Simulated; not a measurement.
**Charge state +1 of C_Ga in GaN (F-43m)**

Aim: the structure, spin and electronic states of C_Ga in GaN (F-43m) with charge +1. The model is a cell of 54 host atoms with 1 Ga taken out and 1 C put in.

Program: an electronic-structure code. Level of theory: plane-wave PAW DFT, r2SCAN; relaxation and single points of a defect supercell at fixed charge in a uniform background. Results are calculated unless marked as measured.

### 1. The starting structure

The cell holds 54 atoms: 26 Ga, 27 N and 1 C. Its edges and angles: a = 9.542 Å, b = 9.542 Å, c = 9.542 Å, α = 60.0°, β = 60.0°, γ = 60.0°. It derives from GaN (space group F-43m). Nearest the centre at fractional (0.333, 0.667, 0.667): C35 at 0.00 Å, N30 at 1.95 Å, N18 at 1.95 Å, N34 at 1.95 Å, N36 at 1.95 Å, Ga33 at 3.18 Å, Ga17 at 3.18 Å, Ga29 at 3.18 Å. The cell carries charge +1.

Structure file:

```xyz
54
Lattice="0.0000 6.7473 6.7473 6.7473 0.0000 6.7473 6.7473 6.7473 0.0000" Properties=species:S:1:pos:R:3 pbc="T T T"
Ga    0.0000    0.0000    0.0000
N     1.1245    1.1245    1.1245
Ga    2.2491    2.2491    0.0000
N     3.3736    3.3736    1.1245
Ga    4.4982    4.4982    0.0000
N     5.6227    5.6227    1.1245
Ga    2.2491    0.0000    2.2491
N     3.3736    1.1245    3.3736
Ga    4.4982    2.2491    2.2491
N     5.6227    3.3736    3.3736
Ga    6.7473    4.4982    2.2491
N     7.8718    5.6227    3.3736
Ga    4.4982    0.0000    4.4982
N     5.6227    1.1245    5.6227
Ga    6.7473    2.2491    4.4982
N     7.8718    3.3736    5.6227
Ga    8.9964    4.4982    4.4982
N    10.1209    5.6227    5.6227
Ga    0.0000    2.2491    2.2491
N     1.1245    3.3736    3.3736
Ga    2.2491    4.4982    2.2491
N     3.3736    5.6227    3.3736
Ga    4.4982    6.7473    2.2491
N     5.6227    7.8718    3.3736
Ga    2.2491    2.2491    4.4982
N     3.3736    3.3736    5.6227
Ga    4.4982    4.4982    4.4982
N     5.6227    5.6227    5.6227
Ga    6.7473    6.7473    4.4982
N     7.8718    7.8718    5.6227
Ga    4.4982    2.2491    6.7473
N     5.6227    3.3736    7.8718
Ga    6.7473    4.4982    6.7473
N     7.8718    5.6227    7.8718
C     8.9964    6.7473    6.7473
N    10.1209    7.8718    7.8718
Ga    0.0000    4.4982    4.4982
N     1.1245    5.6227    5.6227
Ga    2.2491    6.7473    4.4982
N     3.3736    7.8718    5.6227
Ga    4.4982    8.9964    4.4982
N     5.6227   10.1209    5.6227
Ga    2.2491    4.4982    6.7473
N     3.3736    5.6227    7.8718
Ga    4.4982    6.7473    6.7473
N     5.6227    7.8718    7.8718
Ga    6.7473    8.9964    6.7473
N     7.8718   10.1209    7.8718
Ga    4.4982    4.4982    8.9964
N     5.6227    5.6227   10.1209
Ga    6.7473    6.7473    8.9964
N     7.8718    7.8718   10.1209
Ga    8.9964    8.9964    8.9964
N    10.1209   10.1209   10.1209
```

Screening for the image-charge correction: ε∞ = 6.00, ε0 = 10.56, computed on the host (DFPT, PBEsol, on the r2SCAN cell), and a cell off the functional's own equilibrium shifts the ionic part.

The cell's shortest repeat is 9.5 Å.

### 2. Relaxation, r2SCAN

Random displacements of about 0.05 Å break the site symmetry at the start, so that the relaxation can reach a distorted minimum if there is one. Forces are taken on a 2×2×2 shifted mesh. The cell holds 1 electron fewer than the neutral one, with a uniform background that keeps it neutral on the whole.

Contents of qp1.relax/input.yaml:

```yaml
crystal:
  lattice:
    - [0.0, 2.24909694, 2.24909694]
    - [2.24909694, 0.0, 2.24909694]
    - [2.24909694, 2.24909694, 0.0]
  atoms:
    - { symbol: Ga, position: [0.0, 0.0, 0.0] }
    - { symbol: "N", position: [0.25, 0.25, 0.25] }
  supercell: [3, 3, 3]
  defects: [{ substitution: { at: 34, symbol: C } }]
total_charge: 1
basis:
  ecutwfc: 500
  xc_grid: 2
hamiltonian:
  xc: r2scan
  pseudopotentials: { kind: paw, paw: { folder: soft_1 } }
kpoints:
  mp_grid: { grid: [2, 2, 2], shift: [0.5, 0.5, 0.5] }
scf:
  occupations: { method: fixed }
  max_iter: 60
output:
  forces: true
  charged_corrections: { epsilon: 6.0, static_epsilon: 10.56 }
relax:
  f_tol: 0.02
  max_steps: 80
  random_displacement: { amplitude: 0.05, seed: 2835 }
checkpoint:
  write: "../qp1.relax.run"
  compress: false
  write_wavefunctions: true
  write_every: 100000
```

Run with:

```
$ dft run input.yaml --threads 4 --pin off --max-ram 7536MiB --backend cpu --events-out ev --progress --plain --runs-dir out
```

Numbers of over 12 decimals in the logs are rounded to 6 here.

What it wrote:

```text
[... repeated set-up lines and file paths are left out, and long positions are rounded to six places ...]
Engine: dft, aarch64-unknown-linux-gnu
Pseudopotentials: kind: paw
Pseudopotential: Ga, paw, valence charge 13, recommended cutoff 500 eV (meta_gga), soft_1/Ga.paw
Pseudopotential: N, paw, valence charge 5, recommended cutoff 500 eV (meta_gga), soft_1/N.paw
Pseudopotential: C, paw, valence charge 4, recommended cutoff 500 eV (meta_gga), soft_1/C.paw
Functional definition: r2SCAN
  parameter k0 = 0.174
  parameter k1 = 0.065
  parameter a1 = 4.9479
  exchange = r2scan_x(k0 = k0, k1 = k1, a1 = a1)
  correlation = r2scan_c
Crystal: 54 atoms, lattice volume = 614.353 Å³
Basis set: ecut = 500 eV, 15593 PW (Γ), exchange–correlation on 144×144×144 points (8 copies of the dense FFT grid, shifted against one another)
Bands: 292, of which v1, the nominal top of the filled ones, is band 238 counted from 1 (237 counted from 0)
Symmetry: 1 space group operations
k-points: 4 of 8 (time reversal used)
Non-local potential: Ga, projectors of the file, l = 0: 2, l = 1: 2, l = 2: 3, l = 3: 1
Non-local potential: N, projectors of the file, l = 0: 2, l = 1: 2, l = 2: 1
Non-local potential: C, projectors of the file, l = 0: 2, l = 1: 2, l = 2: 1
PAW form: soft (Blöchl's): semilocal exchange-correlation on the pseudo side does not see the compensation charge
PAW frozen core: Ga, regenerated for the run's functional (the file was generated under x = pbe(κ = 0.804, μ = 0.219515), c = pbe(β = 0.066725))
PAW frozen core: N, regenerated for the run's functional (the file was generated under x = pbe(κ = 0.804, μ = 0.219515), c = pbe(β = 0.066725))
PAW frozen core: C, regenerated for the run's functional (the file was generated under x = pbe(κ = 0.804, μ = 0.219515), c = pbe(β = 0.066725))
PAW one-centre angular grid: Ga, 590 points (default); XC on 160 Gauss nodes
PAW one-centre angular grid: N, 302 points (default); XC on 160 Gauss nodes
PAW one-centre angular grid: C, 302 points (default); XC on 219 of its mesh's 2255 points in the sphere
Initial density: superposition of atomic densities (chi_scale 0.1, normalization cell, long waves kept (reshape's long-wave potential 0.26 eV rms))
Initial wavefunctions: pseudopotential atomic-orbital guess
Functional: x = r2scan, c = r2scan; τ floored in thin density (d = 2e-4 eV/Å³)
SCF iter   1: F=—  HF=-109244.378506 eV  |F-HF|=—  |Δ(HF+E_count)|=         —  Δρ=1.25e-1  dr2=8.69e1  dr2_τ=7.70e0  ethr=3.10e-3  ⟨swp⟩=4.0  Hψ=3063  notcnv=0  defer=198
preconditioner: auto → Resta (q_TF=auto, 2.615 Å⁻¹)  ε∞=4.3  [insulator: Δε(μ)=2.777 eV  Ē_g=17.904 eV  n_scr=168 (ndim 8)  ℏωp=32.7 eV  f_vac=0.000  ε∞_Penn≈4.3]
SCF iter   2: F=—  HF=-109225.109870 eV  |F-HF|=—  |Δ(HF+E_count)|=    1.93e1  Δρ=5.43e-2  dr2=1.08e1  dr2_τ=1.22e0  ethr=3.10e-3  ⟨swp⟩=3.0  Hψ=2258  notcnv=0  defer=208
SCF iter   3: F=—  HF=-109225.250312 eV  |F-HF|=—  |Δ(HF+E_count)|=   1.40e-1  Δρ=2.04e-2  dr2=1.93e0  dr2_τ=1.15e-1  ethr=2.27e-3  ⟨swp⟩=2.0  Hψ=1280  notcnv=0  defer=208
SCF iter   4: F=—  HF=-109225.078615 eV  |F-HF|=—  |Δ(HF+E_count)|=   1.72e-1  Δρ=5.36e-3  dr2=1.49e-1  dr2_τ=1.94e-2  ethr=4.05e-4  ⟨swp⟩=2.2  Hψ=2064  notcnv=0  defer=208
SCF iter   5: F=—  HF=-109225.106333 eV  |F-HF|=—  |Δ(HF+E_count)|=   2.77e-2  Δρ=3.11e-3  dr2=5.44e-2  dr2_τ=6.94e-3  ethr=3.13e-5  ⟨swp⟩=3.0  Hψ=1946  notcnv=0  defer=208
SCF iter   6: F=—  HF=-109225.105139 eV  |F-HF|=—  |Δ(HF+E_count)|=   1.19e-3  Δρ=1.12e-3  dr2=8.01e-3  dr2_τ=4.19e-4  ethr=1.14e-5  ⟨swp⟩=2.8  Hψ=1313  notcnv=0  defer=208
SCF iter   7: F=—  HF=-109225.104433 eV  |F-HF|=—  |Δ(HF+E_count)|=   7.06e-4  Δρ=2.63e-4  dr2=4.78e-4  dr2_τ=1.49e-5  ethr=1.68e-6  ⟨swp⟩=2.0  Hψ=2128  notcnv=0  defer=208
SCF iter   8: F=—  HF=-109225.104464 eV  |F-HF|=—  |Δ(HF+E_count)|=   3.03e-5  Δρ=9.33e-5  dr2=4.76e-5  dr2_τ=4.39e-6  ethr=1.00e-7  ⟨swp⟩=2.0  Hψ=1930  notcnv=0  defer=208
SCF iter   9: F=-109225.104456 eV  HF=-109225.104458 eV  |F-HF|=1.82e-6  |Δ(HF+E_count)|=   5.46e-6  Δρ=2.73e-5  dr2=3.53e-6  dr2_τ=3.15e-7  ethr=2.10e-9  ⟨swp⟩=4.0  Hψ=4019  notcnv=0
SCF 1 converged in 9 iterations: F = -109225.104456 eV  dr2 = 3.53e-6
  greatest PAW one-centre occupation: 0.994 electrons in one spin orbital (limit 2), on the Ga atom at site 52 (counted from 0), in its partial waves of l = 2
relax step   1: F+E_penalty+E_count = -109225.10445640 eV  Δ(F+E_penalty+E_count) = +0.000e0 eV  max|allowed force component| = 2.605e0 eV/Å  Δτ_max = 0.0000 Å  (9 SCF iters, dr2 threshold 1.00e-5 eV, accepted)
[... the SCF cycles and remarks between the steps are left out from here to the last step ...]
relax step   2: F+E_penalty+E_count = -109227.53551512 eV  Δ(F+E_penalty+E_count) = -2.431e0 eV  max|allowed force component| = 1.687e0 eV/Å  Δτ_max = 0.1712 Å  (6 SCF iters, dr2 threshold 1.00e-4 eV, accepted)
relax step   3: F+E_penalty+E_count = -109228.98893440 eV  Δ(F+E_penalty+E_count) = -1.453e0 eV  max|allowed force component| = 5.012e-1 eV/Å  Δτ_max = 0.1944 Å  (6 SCF iters, dr2 threshold 1.00e-4 eV, accepted)
relax step   4: F+E_penalty+E_count = -109229.02815947 eV  Δ(F+E_penalty+E_count) = -3.923e-2 eV  max|allowed force component| = 1.571e-1 eV/Å  Δτ_max = 0.0301 Å  (6 SCF iters, dr2 threshold 2.22e-5 eV, accepted)
relax step   5: F+E_penalty+E_count = -109229.03681098 eV  Δ(F+E_penalty+E_count) = -8.652e-3 eV  max|allowed force component| = 4.797e-3 eV/Å  Δτ_max = 0.0096 Å  (6 SCF iters, dr2 threshold 2.18e-6 eV, accepted)
iter 1 solved again at ethr=1.18e-10 eV; its pass at ethr=3.10e-3 eV (dr2=5.64e-7 eV) is discarded
SCF iter   1: F=—  HF=-109229.036812 eV  |F-HF|=—  |Δ(HF+E_count)|=         —  Δρ=9.92e-6  dr2=5.63e-7  dr2_τ=4.58e-8  ethr=1.18e-10  ⟨swp⟩=1.0  Hψ=2944  notcnv=0  defer=187
SCF iter   2: F=-109229.036811 eV  HF=-109229.036811 eV  |F-HF|=1.89e-10  |Δ(HF+E_count)|=   1.71e-7  Δρ=3.67e-6  dr2=8.92e-8  dr2_τ=1.06e-8  ethr=2.10e-11  ⟨swp⟩=3.0  Hψ=4582  notcnv=0
SCF 6 converged in 2 iterations: F = -109229.036811 eV  dr2 = 8.92e-8
relax step   6: F+E_penalty+E_count = -109229.03681141 eV  Δ(F+E_penalty+E_count) = -4.240e-7 eV  max|allowed force component| = 4.870e-3 eV/Å  Δτ_max = 0.0000 Å  (2 SCF iters, accepted)
NSCF: frozen V_eff on 4 k-points
the band table was solved once a step of the walk had ended and its energy, with any forces and stress, was formed, with the checks that follow a solve (4611 applications of the Hamiltonian). They found nothing against the state; [...]
iter 1 solved again at ethr=1.87e-11 eV; its pass at ethr=3.10e-3 eV (dr2=8.92e-8 eV) is discarded
SCF iter   1: F=—  HF=-109229.036811 eV  |F-HF|=—  |Δ(HF+E_count)|=         —  Δρ=3.67e-6  dr2=8.92e-8  dr2_τ=1.07e-8  ethr=1.87e-11  ⟨swp⟩=1.0  Hψ=3244  notcnv=0
SCF iter   2: F=-109229.036811 eV  HF=-109229.036811 eV  |F-HF|=4.86e-9  |Δ(HF+E_count)|=   1.11e-8  Δρ=2.38e-6  dr2=4.01e-8  dr2_τ=6.32e-10  ethr=1.87e-11  ⟨swp⟩=3.5  Hψ=3093  notcnv=0
SCF 7 converged in 2 iterations: F = -109229.036811 eV  dr2 = 4.01e-8
NSCF: frozen V_eff on 4 k-points
the band table was solved once a step of the walk had ended and its energy, with any forces and stress, was formed, with the checks that follow a solve (3497 applications of the Hamiltonian). They found nothing against the state; [...]
SCF converged after 2 iterations
Free energy (F): -109229.036811 eV
Harris-Foulkes:  -109229.036811 eV  (|F-HF|=4.86e-9)
Internal energy: -109229.036811 eV  (E = F + TS)
E sigma→0 (E₀):  -109229.036811 eV
Fermi energy:    9.139922 eV
--- Per-component energies (eV) ---
  E_band       = -490.340119
  E_kinetic    = 6424.127924
  E_local      = -37344.056632  (includes V_loc(G=0)·N_el)
  E_nonlocal   = -1327.139148
  E_hartree    = 23542.528154
  E_xc         = -3096.372187
  E_vxc        = -3758.231902  (∫ρ·V_xc dr)
  E_paw        = -55901.734585  (= ΣΔE_a)
  E_vpaw       = -11775.658393  (= ΣTr[D̂ρ^β])
  E_aug_tail   = 0.000520  (compensation charges beyond the density's cutoff)
  E_vtau       = 205.562833  (kinetic-family band-sum trace: ∫τ·v_τ [+ j·A + Jᵃ·Aᵃ] dr)
  E_ewald      = -41508.588135
  E_core_change = -17.802722  (= ΣΔE_core)
  E_smearing   = -0.000000  (= −TS)
  E_closure    = 0.000000  (closes the sum)
  E_deformation_potential = 17.794577  (in the stress; not in F)
  Σ components = -109229.036811   (vs F -109229.036811, Δ=0.00e0)
--- Forces (eV/Å), atoms counted from 1 ---
  atom   1  Ga    -0.00086241     0.00020667    -0.00052790
  atom   2  N     -0.00037285     0.00135302     0.00152192
  [... 14 atoms left out ...]
  atom  17  Ga    -0.00266929    -0.00168226    -0.00113128
  atom  18  N     -0.00338863     0.00309534     0.00414797
  [... 6 atoms left out ...]
  atom  25  Ga     0.00269300     0.00160392    -0.00022541
  [... 3 atoms left out ...]
  atom  29  Ga    -0.00142810    -0.00152513    -0.00110183
  atom  30  N      0.00287877    -0.00209638     0.00479400
  [... 2 atoms left out ...]
  atom  33  Ga    -0.00088304    -0.00028301    -0.00119139
  atom  34  N      0.00473637     0.00491916    -0.00165471
  atom  35  C     -0.00221400    -0.00342361    -0.00319499
  atom  36  N     -0.00466059    -0.00343136    -0.00404026
  [... 10 atoms left out ...]
  atom  47  Ga    -0.00192027     0.00243782     0.00196484
  [... 7 atoms left out ...]
  max |Σ_I F_I| component: 2.79e-3 eV/Å
--- Charged-cell corrections in eV (Makov–Payne, q = +1.000 e, ε = 10.560) ---
  F (periodic)     = -109229.036811  (uncorrected; the corrections below are reported, never added to it)
  E_corr1          = +0.231646  (monopole, q²α_M/2εL)
  F Makov-Payne    = -109228.805165  (F + E_corr1; no measured alignment; for a localised charge, not one spread in a band: unchecked)
  no potential alignment in this run, which stands beside a crystal: run the host's input off dft write-host-input, and read the two finished runs by dft place-levels (neither reads a slab, a wire or a sheet, whose cell leaves a vacuum)
--- Band table (eV) ---
  k-point 0: bands = ["-9.0401", "-7.2820", "-6.8916", "-6.7635", [... 284 left out ...] "18.5060", "18.6429", "18.6634", "18.6636"]
  k-point 1: bands = ["-9.0351", "-7.1641", "-6.9965", "-6.8695", [... 284 left out ...] "18.2463", "18.2669", "18.4842", "18.5531"]
  [... further k-points left out ...]
--- Relaxed structure (6 steps of the walk, 6 accepted, 0 SCFs on fresh bases) ---
  F+E_penalty+E_count = -109229.03681141 eV   max|allowed force component| = 4.870e-3 eV/Å
  atoms:
    - { symbol: Ga, position: [-0.001199, 0.001307, 0.000650] }
    - { symbol: N, position: [0.082671, 0.083962, 0.083326] }
    [... 14 atoms left out ...]
    - { symbol: Ga, position: [0.006936, 0.664826, 0.664191] }
    - { symbol: N, position: [0.128568, 0.735348, 0.734707] }
    [... 6 atoms left out ...]
    - { symbol: Ga, position: [0.330430, 0.341351, -0.002664] }
    [... 3 atoms left out ...]
    - { symbol: Ga, position: [0.330431, 0.341331, 0.664188] }
    - { symbol: N, position: [0.400933, 0.462977, 0.734708] }
    [... 2 atoms left out ...]
    - { symbol: Ga, position: [0.330431, 0.664817, 0.340677] }
    - { symbol: N, position: [0.400940, 0.735339, 0.462320] }
    - { symbol: C, position: [0.332808, 0.667204, 0.666556] }
    - { symbol: N, position: [0.400969, 0.735378, 0.734711] }
    [... 10 atoms left out ...]
    - { symbol: Ga, position: [0.663564, 0.341386, 0.664173] }
    [... 7 atoms left out ...]
```

The job ended after 5.3 min (4 threads of Arm Neoverse V1, shared host; peak memory 5.1 GiB; 21 min of CPU time).

The steps of the relaxation:

| step | energy less that of the first step (eV) | largest force component (eV/Å) |
| --- | --- | --- |
| 1 | 0.0000 | 2.6049 |
| 2 | -2.4311 | 1.6874 |
| 3 | -3.8845 | 0.5012 |
| 4 | -3.9237 | 0.1571 |
| 5 | -3.9324 | 0.0048 |
| 6 | -3.9324 | 0.0049 |

The atoms that moved most (Å, from the sites as typed, ahead of the random displacement, the mean shift of all atoms taken out):

| atom | dx | dy | dz | length |
| --- | --- | --- | --- | --- |
| N30 | 0.206 | -0.206 | 0.206 | 0.356 |
| N34 | 0.206 | 0.206 | -0.206 | 0.356 |
| N18 | -0.205 | 0.206 | 0.206 | 0.356 |
| N36 | -0.205 | -0.205 | -0.205 | 0.356 |
| Ga51 | 0.034 | 0.033 | -0.034 | 0.058 |
| Ga47 | 0.034 | -0.034 | 0.033 | 0.058 |
| Ga13 | -0.034 | 0.033 | 0.034 | 0.058 |
| Ga21 | 0.033 | 0.034 | -0.034 | 0.058 |

The largest force component ends at 0.0049 eV/Å, within the tolerance of 0.02 eV/Å. The energy fell by 3.93 eV, counted from the randomly displaced start.

Neighbours of C35 at the end:

| atom | distance (Å) |
| --- | --- |
| N30 | 1.591 |
| N34 | 1.591 |
| N18 | 1.591 |
| N36 | 1.593 |
| Ga17 | 3.132 |
| Ga29 | 3.132 |
| Ga33 | 3.132 |
| Ga47 | 3.133 |
| Ga51 | 3.133 |
| Ga13 | 3.133 |
| Ga5 | 3.133 |
| Ga21 | 3.133 |
| Ga25 | 3.133 |
| Ga31 | 3.134 |
| Ga53 | 3.134 |
| Ga23 | 3.134 |

(Part 1 of 2 ends here.)

[Logs are printed without paths, hosts, clocks, repeated set-up lines and the standing remarks that a program may print on its own settings, such as how far it seeks lower states.]

[Hosts, paths, dates, database ids (printed as entryN), source tags and the programs' standing remarks are cut or masked in the printed files.]

[A defect's name tells the site on which it was built; relaxed atoms can leave that site.]

[For some hosts the program warned that the k-mesh of the response run may be too coarse for force constants and the static dielectric constant; such warnings are not shown here.]
